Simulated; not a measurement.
# Ti (P6_3/mmc): ballistic conductance

Aim: how many channels does Ti (P6_3/mmc) offer at the Fermi level, and how does that depend on direction?

Program: an electronic-structure code. Level of theory: plane-wave DFT, PBE, PAW files; ballistic transport by layer matching (Landauer), zero bias. Results are calculated unless marked as measured.

Report form: the programs' logs are mostly left out.

### Step 1. Set-up

It takes space group P6_3/mmc (No. 194, hexagonal). Conventional cell: a = 2.950 Å, b = 2.950 Å, c = 4.686 Å, α = 90.00°, β = 90.00°, γ = 120.00°. Ti has 12 Ti at 2.90 to 2.95 Å nearest.

### Step 2. Ground state

A single point of the primitive cell comes first: the pressure and the density of states show where the cell and the Fermi level stand, and the states by energy give velocity sums over the whole Fermi surface.

input.yaml reads:

```yaml
crystal:
  lattice:
    - [2.95, 0.0, 0.0]
    - [-1.475, 2.5547749412, 0.0]
    - [0.0, 0.0, 4.686]
  atoms:
    - { symbol: Ti, position: [0.3333333333, 0.6666666667, 0.25] }
    - { symbol: Ti, position: [0.6666666667, 0.3333333333, 0.75] }
hamiltonian:
  xc: pbe
scf:
  occupations: { method: fermi_dirac, width: 0.1 }
kpoints:
  mp_grid: { grid: [16, 16, 9] }
output:
  states_by_energy: { minimum_broadening: 0.025 }
  dos: { projected: false, e_range: [-8, 6], de: 0.05 }
  forces: true
  stress: true
```

Run with:

```console
$ dft run input.yaml --threads 4 --pin off --max-ram 14336MiB --backend cpu --events-out ev --progress --plain --runs-dir out
```

Wall time 2.5 min (4 threads of Arm Neoverse N1, shared host); peak memory 1.1 GiB; 8.5 min of CPU time.

Numbers from this step:

| Property | Result |
| --- | --- |
| free energy | -4999.3674 eV |
| energy at zero smearing | -4999.3283 eV |
| Fermi energy | 13.10 eV |
| pressure | -1.502 GPa |

The density of states has structure finer than the step of the table below, so its rows give means over 0.25 eV, whole bins alone (the curve runs from -8 to 0.75 eV). Peaks (eV: height): -1.600: 3.77, -0.700: 4.63, 0.300: 4.80.

Cut short of the highest computed levels, where the bands run out. Table of density of states by energy, zero at the Fermi level; means over each step:

| energy (eV) | density of states (states/eV a cell) |
| --- | --- |
| -6.25 | 2.2e-4 |
| -6.00 | 0.0474 |
| -5.75 | 0.110 |
| -5.50 | 0.150 |
| -5.25 | 0.188 |
| -5.00 | 0.223 |
| -4.75 | 0.262 |
| -4.50 | 0.319 |
| -4.25 | 0.342 |
| -4.00 | 0.375 |
| -3.75 | 0.452 |
| -3.50 | 0.527 |
| -3.25 | 0.631 |
| -3.00 | 0.792 |
| -2.75 | 1.16 |
| -2.50 | 1.83 |
| -2.25 | 1.92 |
| -2.00 | 2.29 |
| -1.75 | 2.74 |
| -1.50 | 2.61 |
| -1.25 | 2.18 |
| -1.00 | 2.91 |
| -0.75 | 4.11 |
| -0.50 | 3.17 |
| -0.25 | 1.52 |
| 0.00 | 1.83 |
| 0.25 | 4.13 |
| 0.50 | 4.42 |

The pressure of -1.5 GPa shows that this functional would shrink the cell, by an amount that the stiffness sets; the lattice is kept as given.

### Step 3. Current along the normal of (001)

The cell is set up so that its first two vectors span the (001) plane. A perfect crystal passes every channel, so the count of right-moving states at the Fermi level is the result. The mesh across the current, 32×32, is finer than the density's, because channels open and close sharply across the zone. Energies from -0.27 to 0.27 eV in steps of 0.036 eV cover the slope of the Fermi function at 300 K, so the program can form a conductance.

input.yaml reads:

```yaml
crystal:
  lattice:
    - [2.95, 0.0, 0.0]
    - [-1.475, 2.5547749412, 0.0]
    - [0.0, 0.0, 4.686]
  atoms:
    - { symbol: Ti, position: [0.6666666667, 0.3333333333, 0.25] }
    - { symbol: Ti, position: [0.3333333333, 0.6666666667, 0.75] }
hamiltonian:
  xc: pbe
scf:
  occupations: { method: fermi_dirac, width: 0.1 }
kpoints:
  mp_grid: { grid: [15, 15, 9] }
output:
  transmission:
    leads: [[0, 0]]
    kmesh: [32, 32]
    e_range: [-0.27, 0.27]
    de: 0.036
```

Elapsed: 53 s, on 4 threads; peak memory 0.36 GiB.

This step gave:

- cell area: 7.537 Å²
- ballistic conductance of the lead: 6.62e14 S/m²
- estimated errors of the lead's conductance: 0, 5.7, 5.4 % (band edges, k-mesh, distance from neutral)
- lead conductance per cell: 0.6437 G₀

Per spin. Table of open channels, zone mean, lead by energy, zero at the Fermi level:

```
energy (eV)  open channels, zone mean, lead
     -0.270                           0.516
     -0.234                           0.533
     -0.198                           0.551
     -0.162                           0.580
     -0.126                           0.604
     -0.090                           0.609
     -0.054                           0.586
     -0.018                           0.621
      0.018                           0.658
      0.054                           0.688
      0.090                           0.734
      0.126                           0.840
      0.162                           0.863
      0.198                           0.939
      0.234                           0.957
      0.270                            1.12
```

Open channels over k1 and k2. At -0.0180 eV from the Fermi level (the log's summary may quote the solved energy on the other side of it).

Ten even steps from '0' (0.00) to '9' (2.00), each cell a mean:
```
00000000660000000000009999993000
00000000000000000000009999999600
00000000000000000000009999999992
50000000000000000000009999999999
91000000000000000000001999999999
99000000000444400000000499999999
81000000018955577110000011888888
00000000097577777774000000000000
00000000094499999856700000000000
00000000066599999996590000000000
00000000009499993999866000000000
00000000000948999999948300000000
00000000000384699999944900000000
00000000000007668888846900000000
55555550000000447744479400000000
99999998810000001177781000000008
99999999990000000000000000000004
89999999998000000000000000000000
05999999999000000000000000000000
00299999999000000000000000000000
00006999999000000000000330000000
00000399999000000000006996600000
```
Columns: k1 (b1) from -0.5 to 0.469; rows upwards: k2 (b2) from -0.5 to 0.469.

K parallel (0, 0); listed up to 1.5 Å⁻¹. Table of Im kz of the slowest decaying states by energy, zero at the Fermi level:

```
energy (eV)  decay 1 (Å⁻¹)  decay 2 (Å⁻¹)
     -0.270          0.213          0.655
     -0.234          0.199          0.644
     -0.198          0.184          0.632
     -0.162          0.166          0.620
     -0.126          0.146          0.608
     -0.090          0.121          0.595
     -0.054         0.0881          0.582
     -0.018         0.0263          0.569
      0.018          0.555              -
      0.054          0.541              -
      0.090          0.526              -
      0.126          0.510              -
      0.162          0.494              -
      0.198          0.476              -
      0.234          0.458              -
      0.270          0.439              -
```

The program's largest error estimate for it is 5.7 %, from the k-mesh.

By hand: G/A = G0 N/A = 7.748×10⁻⁵ S × 0.6437 / 7.537×10⁻²⁰ m² = 0.662×10¹⁵ S/m², with N the thermal mean of the channels per spin.

### Step 4. Current along the normal of (100)

The cell is set up so that its first two vectors span the (100) plane. A perfect crystal passes every channel, so the count of right-moving states at the Fermi level is the result.

System of this step: Ti. Symmetry: P6_3/mmc, No. 194, hexagonal system. The conventional cell has a = 2.950 Å, b = 2.950 Å, c = 4.686 Å, α = 90.00°, β = 90.00°, γ = 120.00°. Nearest to Ti lie 12 Ti at 2.90 to 2.95 Å. built on the (1 0 0) plane.

input.yaml reads:

```yaml
crystal:
  lattice:
    - [2.95, 0.0, 0.0]
    - [0.0, 4.686, 0.0]
    - [0.0, 0.0, 5.1095498823]
  atoms:
    - { symbol: Ti, position: [0.5, 0.75, 0.1666666667] }
    - { symbol: Ti, position: [0.0, 0.25, 0.3333333333] }
    - { symbol: Ti, position: [0.0, 0.75, 0.6666666667] }
    - { symbol: Ti, position: [0.5, 0.25, 0.8333333333] }
hamiltonian:
  xc: pbe
scf:
  occupations: { method: fermi_dirac, width: 0.1 }
kpoints:
  mp_grid: { grid: [13, 9, 8] }
output:
  transmission:
    leads: [[0, 0]]
    kmesh: [28, 18]
    e_range: [-0.27, 0.27]
    de: 0.036
```

Elapsed: 7.6 min, on 4 threads; peak memory 0.54 GiB; 25 min of CPU time.

Numbers from this step:

| Item | Value |
| --- | --- |
| free energy | -9998.7346 eV |
| energy at zero smearing | -9998.6564 eV |
| cell area | 13.82 Å² |
| ballistic conductance of the lead | 5.80e14 S/m² |
| estimated errors of the lead's conductance | 0, 4.6, 3.3 % (band edges, k-mesh, distance from neutral) |
| lead conductance per cell | 1.035 G₀ |

Per spin. Open channels, zone mean, lead against energy, zero at the Fermi level:

```
energy (eV)  open channels, zone mean, lead
     -0.270                           0.956
     -0.234                           0.933
     -0.198                           0.988
     -0.162                           0.968
     -0.126                               1
     -0.090                            1.00
     -0.054                           0.996
     -0.018                           0.996
      0.018                            1.05
      0.054                            1.05
      0.090                            1.14
      0.126                            1.23
      0.162                            1.38
      0.198                            1.67
      0.234                            1.82
      0.270                            1.96
```

Open channels over k1 and k2. At -0.0180 eV from the Fermi level (the log's summary may quote the solved energy on the other side of it).

Ten even steps from '_' (0.00) to '@' (4.00):
```
++++++++++++++++::::::::::++++++::::::::::++++++++++++++
++::::++++++++++++++::::::::++::::::::++++++++++++++::::
__::::::++++++::++++::::::::++::::::::++++::++++++::::::
________________::::::::::++++++::::::::::______________
__________________::::::++++++++++::::::________________
__________________::::++++++++++++++::::________________
__________________::::++++++++++++++::::________________
__________________::++++++++++++++++++::________________
__________________::++++++++++++++++++::________________
__________________::++++++++++++++++++::________________
__________________::::++++++++++++++::::________________
__________________::::++++++++++++++::::________________
__________________::::::++++++++++::::::________________
________________::::::::::++++++::::::::::______________
__::::::++++++::++++::::::::++::::::::++++::++++++::::::
++::::++++++++++++++::::::::++::::::::++++++++++++++::::
++++++++++++++++::::::::::++++++::::::::::++++++++++++++
@@@@++++++++++++++______++++++++++______++++++++++++++@@
```
Columns: k1 (b1) from -0.5 to 0.464; rows upwards: k2 (b2) from -0.5 to 0.444.

K parallel (0, 0); listed up to 1.5 Å⁻¹. The Im kz of the slowest decaying states by energy, zero at the Fermi level:

```csv
energy (eV),decay 1 (Å⁻¹),decay 2 (Å⁻¹),decay 3 (Å⁻¹),decay 4 (Å⁻¹)
-0.270,0.301,0.322,0.554,0.686
-0.234,0.302,0.328,0.545,0.679
-0.198,0.303,0.334,0.536,0.672
-0.162,0.303,0.339,0.527,0.660
-0.126,0.302,0.344,0.517,0.644
-0.090,0.301,0.348,0.508,0.627
-0.054,0.300,0.352,0.498,0.610
-0.018,0.298,0.356,0.488,0.592
0.018,0.296,0.360,0.477,0.573
0.054,0.293,0.363,0.466,0.554
0.090,0.290,0.366,0.455,0.533
0.126,0.286,0.369,0.444,0.512
0.162,0.281,0.372,0.432,0.489
0.198,0.276,0.375,0.420,0.466
0.234,0.271,0.377,0.408,0.440
0.270,0.264,0.380,0.395,0.413
```

The ballistic conductance of the lead is 5.8e14 S/m², 12 % under the 6.6e14 S/m² of the last finished run.

### Step 5. Sums over the Fermi surface

This step: plane-wave DFT, PBE, PAW files; ballistic transport by layer matching (Landauer), zero bias; Drude sums at 300 K from the states by energy.

This step gave:

```yaml
neutral_level: 0.03678 eV from the run's Fermi level
dos_at_the_fermi_level: 1.883 states/eV a cell
dos_at_the_fermi_level_per_atom: 0.9414 states/eV an atom
plasma_energies: 3.723, 3.723, 3.822 eV
r_m_s_fermi_speed: 318250 m/s
resistivity_x_relaxation_time_principal_values: 3.35e-21, 3.53e-21, 3.53e-21 Ω m s
resistivity_x_relaxation_time: 3.47e-21 Ω m s
```

Conductivity over relaxation time, 300 K, Cartesian axes of the cell (S/(m s)):

```
283264000000000000000                  2621                     0
                 2621 283264000000000000000                     0
                    0                     0 298562000000000000000
```

Table of density of states, thermal kernel of 300 K by energy, zero at the neutral level; read off at these points:

energy (eV), density of states, thermal kernel of 300 K (states/eV a cell) and a bar from the least value:
```
    -1.50       2.27 #####
    -1.40       2.17 #####
    -1.30       2.32 ######
    -1.20       2.39 ######
    -1.10       2.73 #########
    -1.00       3.09 ############
    -0.90       3.39 ##############
    -0.80       3.76 #################
    -0.70       4.14 ####################
    -0.65       4.04 ###################
    -0.55       3.66 ################
    -0.45       2.35 ######
    -0.35       1.57 
    -0.25       1.64 #
    -0.15       1.59 
    -0.05       1.70 #
     0.00       1.88 ##
     0.05       2.25 #####
     0.15       3.85 ##################
     0.25       4.50 #######################
     0.35       4.37 ######################
     0.45       4.30 #####################
     0.55       4.23 ####################
     0.65       4.31 #####################
     0.80       4.94 ##########################
     0.90       4.97 ##########################
     1.00       5.35 #############################
     1.05       5.46 ##############################
     1.10       5.18 ############################
     1.20       3.87 ##################
     1.30       3.19 ############
     1.40       2.98 ###########
     1.50       2.40 ######
```

The squared plasma energy by chemical potential, zero at the neutral level:

| chemical potential (eV) | xx = yy (eV²) | zz (eV²) |
| --- | --- | --- |
| -1.50 | 11.3 | 11.3 |
| -1.40 | 9.31 | 12.0 |
| -1.35 | 8.53 | 12.8 |
| -1.25 | 7.88 | 15.5 |
| -1.20 | 8.30 | 16.9 |
| -1.10 | 10.2 | 19.9 |
| -1.00 | 12.4 | 25.5 |
| -0.95 | 13.5 | 28.9 |
| -0.85 | 15.1 | 33.9 |
| -0.75 | 15.9 | 34.9 |
| -0.70 | 16.0 | 33.4 |
| -0.60 | 15.6 | 27.6 |
| -0.55 | 14.9 | 23.2 |
| -0.45 | 12.9 | 13.7 |
| -0.35 | 11.8 | 9.83 |
| -0.30 | 12.0 | 10.6 |
| -0.20 | 12.5 | 12.7 |
| -0.10 | 13.1 | 13.9 |
| -0.05 | 13.4 | 14.3 |
| 0.00 | 13.9 | 14.6 |
| 0.05 | 14.6 | 14.9 |
| 0.10 | 15.9 | 15.4 |
| 0.20 | 19.9 | 17.3 |
| 0.30 | 24.1 | 21.7 |
| 0.35 | 25.5 | 23.6 |
| 0.45 | 26.8 | 25.9 |
| 0.55 | 25.8 | 26.2 |
| 0.60 | 24.6 | 26.1 |
| 0.70 | 22.5 | 24.7 |
| 0.75 | 22.3 | 23.2 |
| 0.85 | 21.3 | 19.3 |
| 0.95 | 21.4 | 17.0 |
| 1.00 | 20.6 | 17.5 |
| 1.10 | 17.5 | 21.7 |
| 1.20 | 14.0 | 23.5 |
| 1.25 | 12.5 | 23.6 |
| 1.35 | 10.1 | 24.3 |
| 1.40 | 9.19 | 25.2 |
| 1.50 | 8.84 | 27.8 |

The last column is rho x lambda for a spherical Fermi surface alone. Sharvin, by row:

| run | G per area (S/m²) | 0.75 / (G per area) (Ω m²) |
| --- | --- | --- |
| hkl001 | 6.62e14 | 1.13e-15 |
| hkl100 | 5.80e14 | 1.29e-15 |

### Step 6. Transmission mesh of span 20 Å

This rung of the mesh ladder takes 8×8 points.

This step: plane-wave DFT, PBE, PAW files; ballistic transport by layer matching (Landauer), zero bias.

System of this step: Ti. The structure is hexagonal, space group P6_3/mmc (No. 194). Conventional cell: a = 2.950 Å, b = 2.950 Å, c = 4.686 Å, α = 90.00°, β = 90.00°, γ = 120.00°. Ti has 12 Ti at 2.90 to 2.95 Å nearest. built on the (0 0 1) plane.

input.yaml reads:

```yaml
crystal:
  lattice:
    - [2.95, 0.0, 0.0]
    - [-1.475, 2.5547749412, 0.0]
    - [0.0, 0.0, 4.686]
  atoms:
    - { symbol: Ti, position: [0.6666666667, 0.3333333333, 0.25] }
    - { symbol: Ti, position: [0.3333333333, 0.6666666667, 0.75] }
hamiltonian:
  xc: pbe
scf:
  occupations: { method: fermi_dirac, width: 0.1 }
kpoints:
  mp_grid: { grid: [15, 15, 9] }
output:
  transmission: { leads: [[0, 0]], kmesh: [8, 8], e_range: [-0.27, 0.27], de: 0.036 }
```

The job ended after 7.1 s (4 threads; peak memory 0.36 GiB).

The run finished with changed settings (output.transmission.kmesh = [8, 8]); it serves as a test.

### Step 7. Transmission mesh of span 40 Å

This rung of the mesh ladder takes 16×16 points.

Edit input.yaml of step 6 so:

```diff
@@ -15,2 +15,6 @@
 output:
-  transmission: { leads: [[0, 0]], kmesh: [8, 8], e_range: [-0.27, 0.27], de: 0.036 }
+  transmission:
+    leads: [[0, 0]]
+    kmesh: [16, 16]
+    e_range: [-0.27, 0.27]
+    de: 0.036
```

Elapsed: 17 s, on 4 threads; peak memory 0.36 GiB; 54 s of CPU time.

The run finished with changed settings (output.transmission.kmesh = [16, 16]); it serves as a test.

(Part 1 of 2 ends here.)

[Logs are printed without paths, hosts, clocks, repeated set-up lines and the standing remarks that a program may print on its own settings, such as how far it seeks lower states.]

[Hosts, paths, dates, database ids (printed as entryN), source tags and the programs' standing remarks are cut or masked in the printed files.]
